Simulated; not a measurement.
# Bands by layer and vacuum level of monolayer GaS, strain -2 %

Wanted: the bands by layer, the work function or ionisation potential, and valence spectra of monolayer GaS, strain -2 %.

Calculated with an electronic-structure code; DFT, PBEsol, plane-wave PAW, scalar-relativistic; PAW set soft_1.

### Step 1. The structure

The structure is hexagonal, space group P6_3/mmc (No. 194). Conventional cell: a = 3.585 Å, b = 3.585 Å, c = 15.500 Å, α = 90.00°, β = 90.00°, γ = 120.00°. Nearest to Ga lie 3 S at 2.34 Å and 1 Ga at 2.48 Å. Nearest to S lie 3 Ga at 2.34 Å. Farther neighbours and most contacts between anions are not listed.

Coordinates:

```cif
data_structure
_symmetry_space_group_name_H-M 'P6_3/mmc'
_symmetry_Int_Tables_number 194
_cell_length_a 3.5850
_cell_length_b 3.5850
_cell_length_c 15.5000
_cell_angle_alpha 90.000
_cell_angle_beta 90.000
_cell_angle_gamma 120.000
_cell_volume 172.52
loop_
_atom_site_label
_atom_site_type_symbol
_atom_site_symmetry_multiplicity
_atom_site_Wyckoff_symbol
_atom_site_fract_x
_atom_site_fract_y
_atom_site_fract_z
_atom_site_occupancy
Ga1 Ga 4 f 0.66667 0.33333 0.83000 1
S1 S 4 f 0.66667 0.33333 0.40000 1
```

### Step 2. The crystal that the slab is cut from

The crystal itself, as given and without relaxation, is the reference for what the surface changes.

Input file input.yaml:

```yaml
crystal:
  lattice:
    - [3.585, 0.0, 0.0]
    - [-1.7925, 3.1047010726, 0.0]
    - [0.0, 0.0, 15.5]
  atoms:
    - { symbol: Ga, position: [0.6666666667, 0.3333333333, 0.83] }
    - { symbol: Ga, position: [0.3333333333, 0.6666666667, 0.33] }
    - { symbol: Ga, position: [0.6666666667, 0.3333333333, 0.67] }
    - { symbol: Ga, position: [0.3333333333, 0.6666666667, 0.17] }
    - { symbol: S, position: [0.6666666667, 0.3333333333, 0.4] }
    - { symbol: S, position: [0.3333333333, 0.6666666667, 0.9] }
    - { symbol: S, position: [0.6666666667, 0.3333333333, 0.1] }
    - { symbol: S, position: [0.3333333333, 0.6666666667, 0.6] }
kpoints:
  mp_grid: { grid: [12, 12, 2] }
scf:
  occupations: { method: fermi_dirac, width: 0.02 }
  n_extra_bands: 12
hamiltonian:
  xc: pbesol
  pseudopotentials: { kind: paw, paw: { folder: soft_1 }, xc_functional: pbe }
output:
  forces: true
  stress: true
  dos:
    projected: true
    de: 0.05
    e_range: [-30, 12]
    nscf_kmesh: { grid: [12, 12, 4] }
```

Command:

```bash
$ dft run input.yaml --threads 4 --pin off --max-ram 11264MiB --backend cpu --events-out ev --progress --plain --runs-dir out
```

Numbers of over 12 decimals in the logs are rounded to 6 here.

What it wrote:

```text
scf.n_extra_bands = 12 over 38 filled bands (N_el = 76.0): the run solves 50 bands
Engine: dft, aarch64-unknown-linux-gnu
Pseudopotentials: kind: paw
Pseudopotential: Ga, paw, valence charge 13, recommended cutoff 420 eV (normal), soft_1/Ga.paw
Pseudopotential: S, paw, valence charge 6, recommended cutoff 420 eV (normal), soft_1/S.paw
Functional definition: PBEsol
  exchange = pbesol_x
  correlation = pbesol_c
Crystal: 8 atoms, lattice volume = 172.520 Å³
Basis set: ecut = 420 eV, 3333 PW (Γ), exchange–correlation on 48×48×216 points (8 copies of the dense FFT grid, shifted against one another)
Bands: 50, of which v1, the nominal top of the filled ones, is band 38 counted from 1 (37 counted from 0)
Symmetry: 24 space group operations
Space group: P63/mmc (ITA 194), of the structure as read, at distance tolerance 5.6e-5 Å
k-points: 38 of 288
Non-local potential: Ga, projectors of the file, l = 0: 2, l = 1: 2, l = 2: 3, l = 3: 1
Non-local potential: S, projectors of the file, l = 0: 2, l = 1: 2, l = 2: 1
PAW form: soft (Blöchl's): semilocal exchange-correlation on the pseudo side does not see the compensation charge
PAW frozen core: Ga, regenerated for the run's functional, and the local potential with it (the file was generated under x = pbe(κ = 0.804, μ = 0.219515), c = pbe(β = 0.066725))
PAW frozen core: S, regenerated for the run's functional, and the local potential with it (the file was generated under x = pbe(κ = 0.804, μ = 0.219515), c = pbe(β = 0.066725))
PAW one-centre angular grid: Ga, 590 points (default); XC on 64 Gauss nodes
PAW one-centre angular grid: S, 110 points (default); XC on 64 Gauss nodes
Initial density: superposition of atomic densities (chi_scale 0.1, normalization cell, long waves kept (reshape's long-wave potential 0.58 eV rms))
Initial wavefunctions: pseudopotential atomic-orbital guess
Functional: x = pbesol(κ = 0.804, μ = 0.123457), c = pbesol(β = 0.046)
SCF iter   1: F=—  HF=-18519.970742 eV  |F-HF|=—  |Δ(HF+E_count)|=         —  Δρ=5.03e-2  dr2=1.06e1  ethr=3.10e-3  ⟨swp⟩=6.2  Hψ=7753  notcnv=0  defer=10
preconditioner: auto → Resta (q_TF=auto, 2.380 Å⁻¹)  ε∞=3.5  [insulator: Δε(μ)=1.151 eV  Ē_g=15.438 eV  σ=0.020 eV  W_gap=1.00  n_scr=52 (ndim 8)  ℏωp=24.6 eV  f_vac=0.013  D(μ)=0.00/eV (n_scr^D=0)  ε∞_Penn≈3.5]
SCF iter   2: F=—  HF=-18517.940649 eV  |F-HF|=—  |Δ(HF+E_count)|=    2.03e0  Δρ=2.28e-2  dr2=8.11e-1  ethr=3.10e-3  ⟨swp⟩=4.1  Hψ=4114  notcnv=0  defer=286
SCF iter   3: F=—  HF=-18517.681021 eV  |F-HF|=—  |Δ(HF+E_count)|=   2.60e-1  Δρ=1.03e-2  dr2=1.59e-1  ethr=1.07e-3  ⟨swp⟩=3.1  Hψ=3484  notcnv=0  defer=286
SCF iter   4: F=—  HF=-18517.647442 eV  |F-HF|=—  |Δ(HF+E_count)|=   3.36e-2  Δρ=2.91e-3  dr2=1.15e-2  ethr=2.09e-4  ⟨swp⟩=2.8  Hψ=3354  notcnv=0  defer=286
SCF iter   5: F=—  HF=-18517.644545 eV  |F-HF|=—  |Δ(HF+E_count)|=   2.90e-3  Δρ=1.07e-3  dr2=2.34e-3  ethr=1.51e-5  ⟨swp⟩=2.0  Hψ=3228  notcnv=0  defer=286
SCF iter   6: F=—  HF=-18517.646157 eV  |F-HF|=—  |Δ(HF+E_count)|=   1.61e-3  Δρ=3.20e-4  dr2=1.90e-4  ethr=3.08e-6  ⟨swp⟩=2.0  Hψ=2962  notcnv=0  defer=286
SCF iter   7: F=—  HF=-18517.646414 eV  |F-HF|=—  |Δ(HF+E_count)|=   2.58e-4  Δρ=6.40e-5  dr2=9.16e-6  ethr=2.49e-7  ⟨swp⟩=2.0  Hψ=2229  notcnv=0  defer=286
SCF iter   8: F=—  HF=-18517.646454 eV  |F-HF|=—  |Δ(HF+E_count)|=   4.00e-5  Δρ=1.38e-5  dr2=3.85e-7  ethr=1.21e-8  ⟨swp⟩=2.0  Hψ=2544  notcnv=0  defer=286
SCF iter   9: F=-18517.646455 eV  HF=-18517.646455 eV  |F-HF|=3.94e-8  |Δ(HF+E_count)|=   1.17e-6  Δρ=3.09e-6  dr2=1.94e-8  ethr=1.32e-10  ⟨swp⟩=13.9  Hψ=11080  notcnv=0
SCF 1 converged in 9 iterations: F = -18517.646455 eV  dr2 = 1.94e-8
  greatest PAW one-centre occupation: 0.995 electrons in one spin orbital (limit 2), on the Ga atom at site 2 (counted from 0), in its partial waves of l = 2
NSCF: frozen V_eff on 57 k-points
SCF converged after 9 iterations
Free energy (F): -18517.646455 eV
Harris-Foulkes:  -18517.646455 eV  (|F-HF|=3.94e-8)
Internal energy: -18517.646455 eV  (E = F + TS)
E sigma→0 (E₀):  -18517.646455 eV
Fermi energy:    6.981698 eV
--- Per-component energies (eV) ---
  E_band       = -323.687309
  E_kinetic    = 867.054113
  E_local      = -7926.230765  (includes V_loc(G=0)·N_el)
  E_nonlocal   = -229.318938
  E_hartree    = 4592.108450
  E_xc         = -601.734375
  E_vxc        = -552.361723  (∫ρ·V_xc dr)
  E_paw        = -10177.451027  (= ΣΔE_a)
  E_vpaw       = -1667.049143  (= ΣTr[D̂ρ^β])
  E_aug_tail   = -0.000844  (compensation charges beyond the density's cutoff)
  E_ewald      = -5045.772784
  E_core_change = 3.699714  (= ΣΔE_core)
  E_smearing   = -0.000000  (= −TS)
  E_closure    = 0.000000  (closes the sum)
  Σ components = -18517.646455   (vs F -18517.646455, Δ=0.00e0)
--- Forces (eV/Å), atoms counted from 1 ---
  atom   1  Ga     0.00000000    -0.00000000    -0.21314937
  atom   2  Ga    -0.00000000     0.00000000    -0.21314937
  atom   3  Ga     0.00000000    -0.00000000     0.21314937
  atom   4  Ga     0.00000000     0.00000000     0.21314937
  atom   5  S     -0.00000000     0.00000000    -0.10705417
  atom   6  S     -0.00000000    -0.00000000    -0.10705417
  atom   7  S      0.00000000     0.00000000     0.10705417
  atom   8  S      0.00000000    -0.00000000     0.10705417
  max |Σ_I F_I| component: 5.78e-17 eV/Å
--- Stress (GPa, compression-positive) ---
       -0.695653       0.000000       0.000000
        0.000000      -0.695653       0.000000
        0.000000       0.000000      -1.122013
  P = ⅓ Tr σ = -0.8378 GPa (-8.378 kbar)
--- Band table (eV; the first three rows and the last of 38) ---
  k-point 0: bands = [... 34 lower, 4.7638, 4.8296, 4.8296, 6.2596, 7.7966, 8.5141, 8.9734, 9.1875, ... 8 higher]
  k-point 1: bands = [... 34 lower, 4.7991, 4.7991, 5.5058, 5.5058, 8.2554, 8.2554, 9.0613, 9.0613, ... 8 higher]
  k-point 2: bands = [... 34 lower, 4.6258, 4.7331, 5.0116, 6.2159, 8.2626, 8.8456, 9.3675, 9.5763, ... 8 higher]
  k-point 37: bands = [... 34 lower, 3.6861, 3.6861, 4.4115, 4.4115, 8.1560, 8.1560, 9.2580, 9.2580, ... 8 higher]
```

Wall time 13 s (4 threads of Arm Neoverse V1, shared host); peak memory 0.64 GiB.

In the SCF lines HF is the Harris–Foulkes energy and dr2 the Hartree energy of the density residual, in eV; the loop may stop once dr2 is under the threshold and the program's other checks hold. Hψ counts applications of the Hamiltonian.

Numbers from this step:

```yaml
free_energy: -18517.6465 eV
fermi_energy: 6.982 eV
symmetry_operations: 24
pressure: -0.8378 GPa
gap_on_the_k_mesh: 1.463 eV
zero_of_energy: valence-band maximum
share_of_occupied_states_in_no_projected_shell: 0.0029 of the occupied states in the window
```

Maxima picked by a test of local sharpness, so broad peaks and shoulders can be missing; peaks within 0.45 eV of a curve's cut are left out. Valence peaks, by row:

```tsv
photon energy (eV)	binding energy (eV)	height (% of the maximum within 13 eV)	main shell	its share (%)
21.2	6.579	33.89	S 3p	86.89
21.2	4.129	58.42	S 3p	87.91
21.2	2.479	100	S 3p	93.94
21.2	1.029	32.1	S 3p	88.99
150	14.78	1744	Ga 3d	99.77
150	6.579	20.63	S 3p	52.3
150	4.179	24.37	S 3p	77.15
150	2.479	39.69	S 3p	86.72
150	1.029	13.16	S 3p	79.51
1487	14.78	1068	Ga 3d	98.7
1487	12.48	100	S 3s	50.87
1487	6.579	42.32	Ga 4s	43.34
1487	4.179	32.62	S 3p	54.44
1487	2.529	44.1	S 3p	73.63
5950	14.78	283	Ga 3d	92.41
5950	12.43	100	S 3s	79.18
5950	7.229	48.9	Ga 4s	79.84
5950	6.629	68.15	Ga 4s	68.98
5950	4.179	30.21	Ga 4s	30.91
5950	2.529	30.25	S 3p	51.57
5950	1.779	23.83	S 3p	34.07
9252	14.78	167.7	Ga 3d	86.44
9252	12.43	100	S 3s	82.72
9252	7.229	57.19	Ga 4s	84.67
9252	6.629	77.88	Ga 4s	74.88
9252	4.179	29.3	Ga 4s	39.54
9252	2.529	26.02	S 3p	42.38
9252	1.779	22.69	Ga 4s	43.79
```

The spectra weight each projected shell by its atomic cross section (Dirac–Hartree–Slater) and angular factor, for unpolarised light with the analyser at 45° from the beam. Broadening, on top of any smearing of the DOS itself: a Gaussian of 0.15 eV and a Lorentzian of 0.2 eV plus 0.03 times the binding energy (full widths), Fermi edge at 300 K. Curves are cut 10 eV under the photon energy, above any shell that the free atom's threshold puts out of reach, or at the lower edge of the window: 11.2 eV at 21.2 eV, 16.6 eV at 150 eV, 16.6 eV at 1486.7 eV, 16.6 eV at 5950 eV and 16.6 eV at 9251.7 eV. Dipole terms alone, which is rough above 3 keV; no background, satellites or final-state effects.

How the area divides among the shells (%):

```tsv
shell	21.2 eV	150 eV	1486.7 eV	5950 eV	9251.7 eV
Ga 4s	0.2	0.3	3.1	17.4	26.1
Ga 4p	9.1	0.2	1.9	4.8	5.2
Ga 3d	0.0	93.4	81.3	45.1	30.2
S 3s	0.0	1.5	7.6	26.0	32.8
S 3p	90.7	4.6	6.2	6.6	5.7
```

### Step 3. Relaxing the atoms

System of this step: GaS. The cell holds 4 atoms: 2 S and 2 Ga. Its edges and angles: a = 3.513 Å, b = 3.513 Å, c = 19.650 Å, α = 90.0°, β = 90.0°, γ = 120.0°. It derives from GaS. How the cell was made: sheets cut from a layered crystal; 1 sheet; biaxial strain (%): -2. Regions: L1, 1 atom (1 S); L2, 1 atom (1 Ga); L3, 1 atom (1 Ga); rest, 1 atom (1 S). Vacuum lies along c.

Levels and vacuum steps follow bond lengths, so the atoms are relaxed first. A dispersion term is on.

Input file input.yaml:

```yaml
crystal:
  lattice:
    - [3.5133, 0.0, 0.0]
    - [-1.75665, 3.0426070515, 0.0]
    - [0.0, 0.0, 19.65]
  atoms:
    - { symbol: S, position: [0.666666667, 0.333333333, 0.618320611] }
    - { symbol: Ga, position: [0.333333333, 0.666666667, 0.563104326] }
    - { symbol: Ga, position: [0.333333333, 0.666666667, 0.436895674] }
    - { symbol: S, position: [0.666666667, 0.333333333, 0.381679389] }
kpoints:
  mp_grid: { grid: [6, 6, 1] }
scf:
  occupations: { method: fermi_dirac, width: 0.02 }
  n_extra_bands: 8
hamiltonian:
  xc: pbesol
  pseudopotentials: { kind: paw, paw: { folder: soft_1 }, xc_functional: pbe }
  dispersion: d3bj
output:
  forces: true
  write_potential: true
  volumetric_format: []
relax:
  f_tol: 0.03
  max_steps: 45
```

What it wrote:

```text
[...]
Crystal: 4 atoms, lattice volume = 210.050 Å³
Basis set: ecut = 420 eV, 4103 PW (Γ), exchange–correlation on 48×48×270 points (8 copies of the dense FFT grid, shifted against one another)
Bands: 27, of which v1, the nominal top of the filled ones, is band 19 counted from 1 (18 counted from 0)
Symmetry: 12 space group operations
[...]
k-points: 7 of 36 (time reversal used)
[...]
SCF iter   1: F=—  HF=-9259.904379 eV  |F-HF|=—  |Δ(HF+E_count)|=         —  Δρ=2.71e-2  dr2=1.60e0  ethr=3.10e-3  ⟨swp⟩=9.4  Hψ=1153  notcnv=0
[...]
SCF iter   7: F=-9259.492942 eV  HF=-9259.492948 eV  |F-HF|=6.09e-6  |Δ(HF+E_count)|=   4.89e-6  Δρ=4.38e-5  dr2=7.62e-6  ethr=5.92e-8  ⟨swp⟩=12.7  Hψ=1809  notcnv=0
SCF 1 converged in 7 iterations: F = -9259.492942 eV  dr2 = 7.62e-6
[...]
relax step   1: F+E_penalty+E_count = -9259.49294169 eV  Δ(F+E_penalty+E_count) = +0.000e0 eV  max|allowed force component| = 5.650e-1 eV/Å  Δτ_max = 0.0000 Å  (7 SCF iters, dr2 threshold 2.25e-5 eV, accepted)
[...]
iter 1 solved again at ethr=5.94e-6 eV; its pass at ethr=3.10e-3 eV (dr2=2.26e-3 eV) is discarded
[...]
SCF iter   5: F=-9259.508065 eV  HF=-9259.508065 eV  |F-HF|=1.42e-8  |Δ(HF+E_count)|=   2.09e-6  Δρ=2.29e-5  dr2=5.31e-7  ethr=2.73e-8  ⟨swp⟩=11.9  Hψ=1711  notcnv=0
SCF 2 converged in 5 iterations: F = -9259.508065 eV  dr2 = 5.31e-7
[...]
relax step   2: F+E_penalty+E_count = -9259.50806457 eV  Δ(F+E_penalty+E_count) = -1.512e-2 eV  max|allowed force component| = 6.050e-2 eV/Å  Δτ_max = 0.0277 Å  (5 SCF iters, dr2 threshold 2.00e-5 eV, accepted)
SCF iter   1: F=—  HF=-9259.508362 eV  |F-HF|=—  |Δ(HF+E_count)|=         —  Δρ=1.60e-4  dr2=1.06e-4  ethr=1.42e-6  ⟨swp⟩=3.1  Hψ=538  notcnv=0  defer=18
[...]
SCF iter   5: F=-9259.508330 eV  HF=-9259.508330 eV  |F-HF|=5.24e-10  |Δ(HF+E_count)|=   1.30e-8  Δρ=5.55e-6  dr2=2.87e-8  ethr=2.63e-10  ⟨swp⟩=10.7  Hψ=1409  notcnv=0
SCF 3 converged in 5 iterations: F = -9259.508330 eV  dr2 = 2.87e-8
relax step   3: F+E_penalty+E_count = -9259.50832952 eV  Δ(F+E_penalty+E_count) = -2.649e-4 eV  max|allowed force component| = 2.329e-3 eV/Å  Δτ_max = 0.0045 Å  (5 SCF iters, accepted)
NSCF: frozen V_eff on 7 k-points
the band table was solved once a step of the walk had ended and its energy, with any forces and stress, was formed, with the checks that follow a solve (1295 applications of the Hamiltonian). They found nothing against the state; the energy, forces and stress were not computed again (output.eigenvalues in the input reference)
WARN: The output density's exchange-correlation potential varies sharply where the density is thin. Do not read a vacuum level from v_tot or v_xc, or from such a field of the output density. On a cell that repeats whose density bears no net charge and no dipole along the vacuum's axis use v_es (v_loc + v_h of the components); under efield.dipole_correction with no amplitude use v_es + v_field, which holds any externa [...]
SCF converged after 5 iterations
Free energy (F): -9259.508330 eV
[...]
Internal energy: -9259.508330 eV  (E = F + TS)
E sigma→0 (E₀):  -9259.508330 eV
Fermi energy:    -0.228334 eV
[...]
--- Forces (eV/Å), atoms counted from 1 ---
  atom   1  S      0.00000000    -0.00000000    -0.00232931
  atom   2  Ga    -0.00000000    -0.00000000    -0.00014907
  atom   3  Ga    -0.00000000    -0.00000000     0.00014907
  atom   4  S      0.00000000    -0.00000000     0.00232931
  max |Σ_I F_I| component: 1.71e-16 eV/Å
--- Band table (eV; the first three rows and the last of 7) ---
  k-point 0: bands = [... 15 lower, -2.1016, -2.0042, -2.0042, -1.6546, 1.5106, 2.5074, 4.1482, 4.1482, ... 4 higher]
  k-point 1: bands = [... 15 lower, -3.4847, -2.5360, -2.3928, -1.5307, 2.4399, 2.5900, 4.1356, 4.3883, ... 4 higher]
  k-point 2: bands = [... 15 lower, -3.7072, -3.2276, -3.0239, -1.9096, 1.2897, 1.9601, 3.6691, 3.8053, ... 4 higher]
  k-point 6: bands = [... 15 lower, -5.3517, -3.7256, -3.0667, -2.8673, 1.1168, 2.5801, 3.4927, 4.1874, ... 4 higher]
--- Relaxed structure (3 steps of the walk, 3 accepted, 0 SCFs on fresh bases) ---
  F+E_penalty+E_count = -9259.50832952 eV   max|allowed force component| = 2.329e-3 eV/Å
  atoms:
    - { symbol: S, position: [0.666667, 0.333333, 0.618036] }
    - { symbol: Ga, position: [0.333333, 0.666667, 0.561649] }
    - { symbol: Ga, position: [0.333333, 0.666667, 0.438351] }
    - { symbol: S, position: [0.666667, 0.333333, 0.381964] }
```

It took 2.8 s on 4 threads; peak memory 0.46 GiB.

The steps of the relaxation:

```tsv
step	energy less that of the first step (eV)	largest force component (eV/Å)
1	0.0000	0.5650
2	-0.0151	0.0605
3	-0.0154	0.0023
```

Forces are held to the 12 operations that the run works with; a distortion that breaks them can't arise in this run.

The atoms that moved most (Å):

```tsv
atom	dx	dy	dz	length
Ga2	0.000	0.000	-0.029	0.029
Ga3	0.000	0.000	0.029	0.029
S4	0.000	0.000	0.006	0.006
S1	0.000	0.000	-0.006	0.006
```

Final coordinates:

```cif
data_structure
_symmetry_space_group_name_H-M 'P 1'
_symmetry_Int_Tables_number 1
_cell_length_a 3.5133
_cell_length_b 3.5133
_cell_length_c 19.6500
_cell_angle_alpha 90.000
_cell_angle_beta 90.000
_cell_angle_gamma 120.000
_cell_volume 210.05
loop_
_atom_site_label
_atom_site_type_symbol
_atom_site_fract_x
_atom_site_fract_y
_atom_site_fract_z
_atom_site_occupancy
S1 S 0.66667 0.33333 0.61804 1
Ga2 Ga 0.33333 0.66667 0.56165 1
Ga3 Ga 0.33333 0.66667 0.43835 1
S4 S 0.66667 0.33333 0.38196 1
```

A gap read on the k-mesh alone can miss the band edges.

This step gave:

- free energy: -9259.5083 eV
- Fermi energy: -0.2283 eV
- symmetry operations: 12
- gap on the k-mesh: 2.592 eV
- ionisation potential, upper face: 6.347 eV
- upper vacuum level less the lowest empty level (Kohn–Sham affinity): 3.755 eV
- ionisation potential, lower face: 6.347 eV

The relaxation ends 3.8 meV an atom lower, with a largest force component of 0.0023 eV/Å.

[end of part 1 of 2]

[Logs are printed without paths, hosts, clocks, repeated set-up lines and the standing remarks that a program may print on its own settings, such as how far it seeks lower states.]

[Hosts, paths, dates, database ids (printed as entryN), source tags and the programs' standing remarks are cut or masked in the printed files.]

[Maps of the electrostatic potential energy from the program leave out the sawtooth potential of an applied field or a dipole correction, so their vacuum need not be flat; work functions include it.]
